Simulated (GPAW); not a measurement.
```
! title: How SiC (Moissanite) absorbs and reflects light
! method: DFT, PBE, plane-wave PAW (GPAW data sets), scalar-relativistic, RPA, optical limit (and 2 further levels or steps)
! program: GPAW 26.7.0
! settings of one run: response mesh 12×12×6, line width 0.12 eV, local field cutoff 50 eV, cutoff 550 eV, RPA kernel
! cost: 3 runs, 2.4 min in all on 1 thread of Arm Neoverse V1, shared host (the runs of this entry)
! notes: The atoms keep their fractional positions in the strained cell; they aren’t relaxed. Excitons and phonon-assisted transitions are missing; PBE gaps are as a rule too small, which pulls the onset down and ε∞ up. Distinct maxima of Im ε, read by a parabola through the highest points, lie at 6.54 eV (15), 7.38 eV (16), 8.50 eV (11) and 9.49 eV (9.5) for E ∥ x.
! electronic dielectric constant ε∞, mean over x, y and z (by symmetry where fewer were run) (RPA): 6.65
! main peak of Im epsilon, first axis: 7.38 eV
CELL_PARAMETERS angstrom
3.01321 0.00000 0.00000
-1.50660 2.60951 0.00000
0.00000 0.00000 4.94495
ATOMIC_POSITIONS crystal
Si 0.66667 0.33333 0.50000
Si 0.33333 0.66667 0.00000
C 0.66667 0.33333 0.88500
C 0.33333 0.66667 0.38500
```

[Machine, clock and banner lines and Python warnings are left out of the logs.]

[Logs are printed without paths, hosts, clocks, repeated set-up lines and the standing remarks that a program may print on its own settings, such as how far it seeks lower states.]

[Hosts, paths, dates, database ids (printed as entryN), source tags and the programs' standing remarks are cut or masked in the printed files.]
